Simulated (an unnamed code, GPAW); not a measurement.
# Cost against accuracy in the optics of MgSe (model structure)

Settings are changed, step by step, from a base run on MgSe (model structure). The structure is a model built here, which may or may not match a known phase. The cell is first relaxed with the unnamed code.

Program: GPAW 26.7.0. Level of theory: DFT, PBE, plane-wave PAW (GPAW data sets), scalar-relativistic, RPA, optical limit. Results are calculated unless marked as measured.

### Step 1. Starting point

The cell holds 4 atoms: 2 Se and 2 Mg. Its edges and angles: a = 4.398 Å, b = 4.398 Å, c = 30.203 Å, α = 90.0°, β = 90.0°, γ = 90.0°. All Zn replaced by Mg in a single layer of ZnSe. Vacuum lies along c. The height across the vacuum is the one that the program set for its solve, not the one typed.

### Step 2. Relaxation

Spectra hang on bond lengths, so the cell is first brought to its minimum.

This step: DFT, PBE, plane-wave PAW, default files, scalar-relativistic, relaxation (unnamed code).

File input.yaml:

```yaml
crystal:
  lattice:
    - [4.39795698, 0.0, 0.0]
    - [0.0, 4.39795698, 0.0]
    - [0.0, 0.0, 18.9900116]
  atoms:
    - { symbol: Se, position: [0.0, 0.0, 0.41571124] }
    - { symbol: Se, position: [0.5, 0.5, 0.58428876] }
    - { symbol: Mg, position: [0.0, 0.5, 0.5] }
    - { symbol: Mg, position: [0.5, 0.0, 0.5] }
  periodic: [true, true, false]
kpoints:
  mp_grid: { grid: [5, 5, 1] }
scf:
  occupations: { method: fermi_dirac, width: 0.05 }
hamiltonian:
  xc: pbe
output:
  forces: true
  stress: true
  write_density: true
  write_potential: true
  elf: true
  volumetric_format: npy
relax:
  f_tol: 0.02
  max_steps: 50
  cell: {}
```

The run is started by

```
> dft run input.yaml --threads 1 --pin off --max-ram 4096MiB --backend cpu --events-out ev --progress --plain --runs-dir out
```

Numbers of over 12 decimals in the logs are rounded to 6 here.

The program printed:

```text
[...]
F+E_penalty+E_count = -14790.23385343 eV   max|allowed force component| = 1.451e-2 eV/Å   (the final SCF, on the basis selected at the relaxed cell)
  cell:  # Å, volume = 617.4099 Å³
    - [4.521315, 0, 0.0]
    - [0, 4.521315, 0.0]
    - [0.0, 0.0, 30.202578]
  atoms:
    - { symbol: Se, position: [0, 0, 0.270473] }
    - { symbol: Se, position: [0.5, 0.5, 0.358282] }
    - { symbol: Mg, position: [0, 0.5, 0.314377] }
    - { symbol: Mg, position: [0.5, 0, 0.314377] }
[key lines of the parts left out:]
SCF converged after 7 iterations
Free energy (F): -14790.233853 eV
Fermi energy:    -4.830766 eV
P = ½ c Tr σ = 0.0233 N/m
```

Wall time 33 s (1 thread of Arm Neoverse V2, shared host); peak memory 0.71 GiB.

With the open boundary the program solves in a cell lengthened to 30.2 Å along the normal; volumes below are of that cell.

The steps of the relaxation:

```
step  energy less that of the first step (eV)  largest force component (eV/Å)  volume (Å³)
   1                                   0.0000                          1.2450       584.18
   2                                  -0.2640                          0.0955       585.48
   3                                  -0.2869                          0.0310       598.90
   4                                  -0.2987                          0.0145       617.41
  5*                                  -0.2989                          0.0145       617.41
```

Relaxation steps marked * repeat the geometry before them on a plane-wave basis chosen anew for their cell, so energy and pressure can jump there.

Forces are held to the 16 operations that the run works with; a distortion that breaks them can't arise in this run.

```
cell as run  before  after  change
      a (Å)   4.398  4.521  +2.8 %
      b (Å)   4.398  4.521  +2.8 %
```

The atoms that moved most (Å, along periodic axes as changes of fractional coordinates times the final cell, across vacuum about the mean position):

| atom | dx | dy | dz | length |
| --- | --- | --- | --- | --- |
| Se1 | 0.000 | 0.000 | 0.275 | 0.275 |
| Se2 | 0.000 | 0.000 | -0.275 | 0.275 |

The relaxed structure:

```cif
data_structure
_symmetry_space_group_name_H-M 'P 1'
_symmetry_Int_Tables_number 1
_cell_length_a 4.5213
_cell_length_b 4.5213
_cell_length_c 30.2026
_cell_angle_alpha 90.000
_cell_angle_beta 90.000
_cell_angle_gamma 90.000
_cell_volume 617.41
loop_
_atom_site_label
_atom_site_type_symbol
_atom_site_fract_x
_atom_site_fract_y
_atom_site_fract_z
_atom_site_occupancy
Se1 Se 0.00000 0.00000 0.27047 1
Se2 Se 0.50000 0.50000 0.35828 1
Mg3 Mg 0.00000 0.50000 0.31438 1
Mg4 Mg 0.50000 0.00000 0.31438 1
```

The relaxation ends with a largest force component of 0.015 eV/Å.

### Step 3. Ground state

First the ground state: is it a metal or has it a gap?

This step: DFT, PBE, plane-wave PAW (GPAW data sets), scalar-relativistic, ground state (GPAW 26.7.0).

The cell differs from the one that the last finished run ended in (c 30.203 → 18.990 Å).

File gs.py:

```python
from ase import Atoms
from ase.dft.bandgap import bandgap
from gpaw import GPAW, PW, FermiDirac

atoms = Atoms(['Se', 'Se', 'Mg', 'Mg'],
              cell=[[4.521315177700, 0.000000000000, 0.000000000000],
                    [0.000000000000, 4.521315177700, 0.000000000000],
                    [0.000000000000, 0.000000000000, 18.990011600000]],
              scaled_positions=[[1.000000000000, 0.000000000000, 0.430172151800],
                                [0.500000000000, 0.500000000000, 0.569827848200],
                                [0.000000000000, 0.500000000000, 0.500000000000],
                                [0.500000000000, 1.000000000000, 0.500000000000]],
              pbc=[True, True, False])
atoms.calc = GPAW(mode=PW(400), xc='PBE', kpts={'size': (5, 5, 1), 'gamma': True},
                  occupations=FermiDirac(0.05), maxiter=150, txt='gs.txt')
print('energy (eV)', atoms.get_potential_energy())
print('Fermi level (eV)', atoms.calc.get_fermi_level())
print('valence electrons', atoms.calc.get_number_of_electrons())
print('gap (eV)', bandgap(atoms.calc, output=None)[0])
print('direct gap (eV)', bandgap(atoms.calc, direct=True, output=None)[0])
atoms.calc.write('gs.gpw')
```

The run is started by

```
> OMP_NUM_THREADS=1 python gs.py
```

The program printed:

```text
__  _  _
 | _ |_)|_||  |
 |__||  | ||/\| - 26.7.0

Versions:
  Python: 3.12.14
  ASE:    3.29.0
  Numpy:  2.5.5
  Scipy:  1.18.1
  Libxc:  7.0.0

Input parameters:
  mode=PW(ecut=400.0),
  kpts=MonkhorstPack(size=(5, 5, 1), gamma=True),
  maxiter=150,
  occupations=Occupations(name='fermi-dirac', width=0.05, fixmagmom=False),
  xc=XC(name='PBE')

Diagonalizing LCAO Hamiltonian
Converting LCAO to pw mode
[...]
|         22 |         2.988 |     0.000 |
|         23 |         3.323 |     0.000 |

Gap: 3.356 eV
Transition (v -> c):
  (s=0, k=2, n=15, [0.20, 0.20, 0.00]) -> (s=0, k=0, n=16, [0.00, 0.00, 0.00])
Direct/indirect transitions are different
Direct gap: 3.628 eV
Transition at: (s=0, k=0, n=15, [0.00, 0.00, 0.00])
vacuum-level: 2.318  # V

--- standard output ---
energy (eV) -14.571957
Fermi level (eV) -2.819948
valence electrons 32.0
gap (eV) 3.355818
direct gap (eV) 3.628079
[key lines of the parts left out:]
Converged in 17 steps
Free energy:     -14.571957
dipole moment: (-23.132394, -23.132394, 0.000142)  # |e|*Ang
```

This step gave:

- energy: -14.57 eV
- Fermi energy: -2.820 eV
- gap on the k-mesh: 3.356 eV
- direct gap on the mesh: 3.628 eV
- electrons: 32

There is a gap, 3.36 eV on this mesh (points off the mesh can give less), so no carriers' term is needed.

### Step 4. Bands for the response

At the fixed density, many empty bands are solved on the mesh of the response, since the spectrum sums over them.

This step: DFT, PBE, plane-wave PAW (GPAW data sets), scalar-relativistic, bands at fixed density (GPAW 26.7.0).

File nscf.py:

```python
from ase.dft.bandgap import bandgap
from gpaw import GPAW, FermiDirac

calc = GPAW('gs.gpw').fixed_density(kpts={'size': (14, 14, 1), 'gamma': True}, nbands=79, convergence={'bands': 73},
                                    occupations=FermiDirac(0.001), txt='nscf.txt')
print('gap (eV)', bandgap(calc, output=None)[0])
print('direct gap (eV)', bandgap(calc, direct=True, output=None)[0])
print('top band over the Fermi level (eV)', min(calc.get_eigenvalues(kpt=k)[72] for k in range(len(calc.get_ibz_k_points()))) - calc.get_fermi_level())
calc.write('full.gpw', mode='all')
```

The run is started by

```
> OMP_NUM_THREADS=1 python nscf.py
```

The program printed:

```text
Diagonalizing LCAO Hamiltonian
Converting LCAO to pw mode
convergence criteria:
- Maximum integral of absolute [eigenst]ate change: 4e-08 eV^2 / valence electron
maximum number of iterations: 150

SCF iterations
|iter     |      energy | eigst |  dens |
|iter:   1||             | +3.57 |       |
|iter:   2||             | +2.41 |       |
|iter:   3||             | +1.60 |       |
[...]
|iter:  22||             | -7.07 |       |
|iter:  23||             | -7.30 |       |
|iter:  24||             | -7.58c|       |
SCF steps: 24
  __  _  _
 | _ |_)|_||  |
 |__||  | ||/\| - 26.7.0

Versions:
  Python: 3.12.14
  ASE:    3.29.0
  Numpy:  2.5.5
  Scipy:  1.18.1
  Libxc:  7.0.0

Input parameters:
  mode=PW(ecut=400.0),
  convergence={'bands': 73},
  gpts=array([21, 21, 90]),
  kpts=MonkhorstPack(size=(14, 14, 1), gamma=True),
  maxiter=150,
  nbands=79,
  occupations=Occupations(name='fermi-dirac', width=0.001, fixmagmom=False),
  parallel={},
  xc=XC(name='PBE')

--- standard output ---
gap (eV) 3.348659
direct gap (eV) 3.628079
top band over the Fermi level (eV) 17.202075
```

This step gave:

```
gap on the k-mesh : 3.349 eV
```

### Step 5. Dielectric function, RPA

Transitions between filled and empty bands, summed over the zone, give the optical response, so mesh, band count and broadening shape it.

The induced potential is part of this response.

This step: DFT, PBE, plane-wave PAW (GPAW data sets), scalar-relativistic, RPA, optical limit (GPAW 26.7.0).

File df.py:

```python
from gpaw.response.df import DielectricFunction

df = DielectricFunction('full.gpw', frequencies={'type': 'nonlinear', 'domega0': 0.03, 'omega2': 8},
                        ecut=80,
                        eta=0.1,
                        nbands=73,
                        truncation='2D',
                        txt='df.txt')
for direction in ['x', 'z']:
    df.get_polarizability(xc='RPA', direction=direction, filename=f'df_{direction}.csv')
```

The run is started by

```
> OMP_NUM_THREADS=1 python df.py
```

The program printed:

```text
Using integrator: PointIntegrator
NonLinearFrequencyDescriptor(from 0.000 to 96.040 eV, 537 points)
Nonperiodic BCs:  [False False  True]
Using integrator: PointIntegrator
NonLinearFrequencyDescriptor(from 0.000 to 96.040 eV, 537 points)
Nonperiodic BCs:  [False False  True]

Calculating chi0 body with:
    Ground state adapter containing:
    Number of spins: 1
    Number of kpoints: 196
    Number of irreducible kpoints: 36
    Number of completely occupied states: 16
    Number of partially occupied states: 16

    Linear response parametrization:
    q_c: [0.0, 0.0, 0.0]
[...]
Calculating chi0 optical extensions with:
    Ground state adapter containing:
    Number of spins: 1
    Number of kpoints: 196
    Number of irreducible kpoints: 36
    Number of completely occupied states: 16
    Number of partially occupied states: 16

    Linear response parametrization:
    Number of frequency points: 537
    Planewave cutoff: 80.0
    Number of bands: 73
    Number of planewaves: 655
    Broadening (eta): 0.1
Integrating chi0 head and wings.

Symmetries of q_c:
    Direct symmetries (Uq -> q): 8
    Indirect symmetries (TUq -> q): 8
In total 16 allowed symmetries.

36 groups of equivalent kpoints. 81.632653% reduction.

Integral kind: spectral function wings
```

Read-outs, printed or worked out from the files:

| Property | Result |
| --- | --- |
| static polarisability along x | 1.319 Å |
| strongest absorbance peak | 5.586 eV |
| peak absorbance | 12.36 % |

The absorbance of the free sheet, E ∥ x has structure finer than the step of the table below, so its rows give means over 0.5 eV, whole bins alone (the curve runs from 0 to 15.0 eV). Peaks (eV: height): 5.56: 12.3, 7.97: 11.5.

Values under the direct gap are tails of Lorentzian lines. Absorbance of the free sheet, E ∥ x against photon energy; means over each step:

```csv
photon energy (eV),"absorbance of the free sheet, E ∥ x (%)"
0.5,0.00129
1.0,0.00514
1.5,0.0127
2.0,0.0263
2.5,0.0528
3.0,0.119
3.5,0.663
4.0,2.19
4.5,3.85
5.0,5.16
5.5,10.9
6.0,9.05
6.5,7.69
7.0,8.48
7.5,9.90
8.0,10.5
8.5,9.13
9.0,4.78
9.5,3.46
10.0,2.70
10.5,2.71
11.0,2.35
11.5,1.98
12.0,2.02
12.5,2.38
13.0,2.23
13.5,2.13
14.0,1.97
14.5,2.07
```

### Step 6. Tetrahedron sum

Tetrahedron integration interpolates energies linearly between mesh points.

df.py: that of step 5 with these lines changed.

```diff
@@ -7,4 +7,5 @@
                         truncation='2D',
+                        integrationmode='tetrahedron integration',
                         txt='df.txt')
-for direction in ['x', 'z']:
+for direction in ['x']:
     df.get_polarizability(xc='RPA', direction=direction, filename=f'df_{direction}.csv')
```

The run is started by

```
> OMP_NUM_THREADS=1 python df.py
```

The program printed:

```text
Using integrator: TetrahedronIntegrator
NonLinearFrequencyDescriptor(from 0.000 to 96.040 eV, 537 points)
Nonperiodic BCs:  [False False  True]
Using integrator: TetrahedronIntegrator
NonLinearFrequencyDescriptor(from 0.000 to 96.040 eV, 537 points)
Nonperiodic BCs:  [False False  True]

Calculating chi0 body with:
    Ground state adapter containing:
    Number of spins: 1
    Number of kpoints: 196
    Number of irreducible kpoints: 36
    Number of completely occupied states: 16
    Number of partially occupied states: 16

    Linear response parametrization:
[...]
36 groups of equivalent kpoints. 81.632653% reduction.

Calculating chi0 optical extensions with:
    Ground state adapter containing:
    Number of spins: 1
    Number of kpoints: 196
    Number of irreducible kpoints: 36
    Number of completely occupied states: 16
    Number of partially occupied states: 16

    Linear response parametrization:
    Number of frequency points: 537
    Planewave cutoff: 80.0
    Number of bands: 73
    Number of planewaves: 655
    Broadening (eta): 0.1
Integrating chi0 head and wings.

Symmetries of q_c:
    Direct symmetries (Uq -> q): 8
    Indirect symmetries (TUq -> q): 8
In total 16 allowed symmetries.

36 groups of equivalent kpoints. 81.632653% reduction.
```

Read-outs, printed or worked out from the files:

* static polarisability along x: 1.314 Å
* strongest absorbance peak: 7.987 eV
* peak absorbance: 12.06 %

The tetrahedron sum gives smoother curves; where it departs from the point sum, at least one of the two isn't converged on this mesh.

The absorbance of the free sheet has structure finer than the step of the table below, so its rows give means over 0.5 eV, whole bins alone (the curve runs from 0 to 15.0 eV). Peaks (eV: height): base run 5.56: 12.3, 7.97: 11.5; tetrahedron sum 5.71: 11.6, 7.97: 12.0.

The runs together. Table of absorbance of the free sheet by photon energy; means over each step:

```
photon energy (eV)  base run (%)  tetrahedron sum (%)
               0.5       0.00129              0.00127
               1.0       0.00514              0.00505
               1.5        0.0127               0.0124
               2.0        0.0263               0.0257
               2.5        0.0528               0.0513
               3.0         0.119                0.113
               3.5         0.663                0.562
               4.0          2.19                 2.13
               4.5          3.85                 3.92
               5.0          5.16                 5.13
               5.5          10.9                 10.3
               6.0          9.05                 9.48
               6.5          7.69                 7.57
               7.0          8.48                 8.47
               7.5          9.90                 9.74
               8.0          10.5                 11.3
               8.5          9.13                 9.20
               9.0          4.78                 5.02
               9.5          3.46                 3.48
              10.0          2.70                 2.80
              10.5          2.71                 2.76
              11.0          2.35                 2.36
              11.5          1.98                 1.99
              12.0          2.02                 2.02
              12.5          2.38                 2.44
              13.0          2.23                 2.23
              13.5          2.13                 2.09
              14.0          1.97                 2.00
              14.5          2.07                 2.09
```

The static polarisability goes from 1.32 to 1.31 Å and the strongest peak, at 5.59 eV before, now lies at 7.99 eV (another peak of like height takes the lead).

(Continued in part 2 of 2.)

[Machine, clock and banner lines and Python warnings are left out of the logs.]

[Logs are printed without paths, hosts, clocks, repeated set-up lines and the standing remarks that a program may print on its own settings, such as how far it seeks lower states.]

[Hosts, paths, dates, database ids (printed as entryN), source tags and the programs' standing remarks are cut or masked in the printed files.]
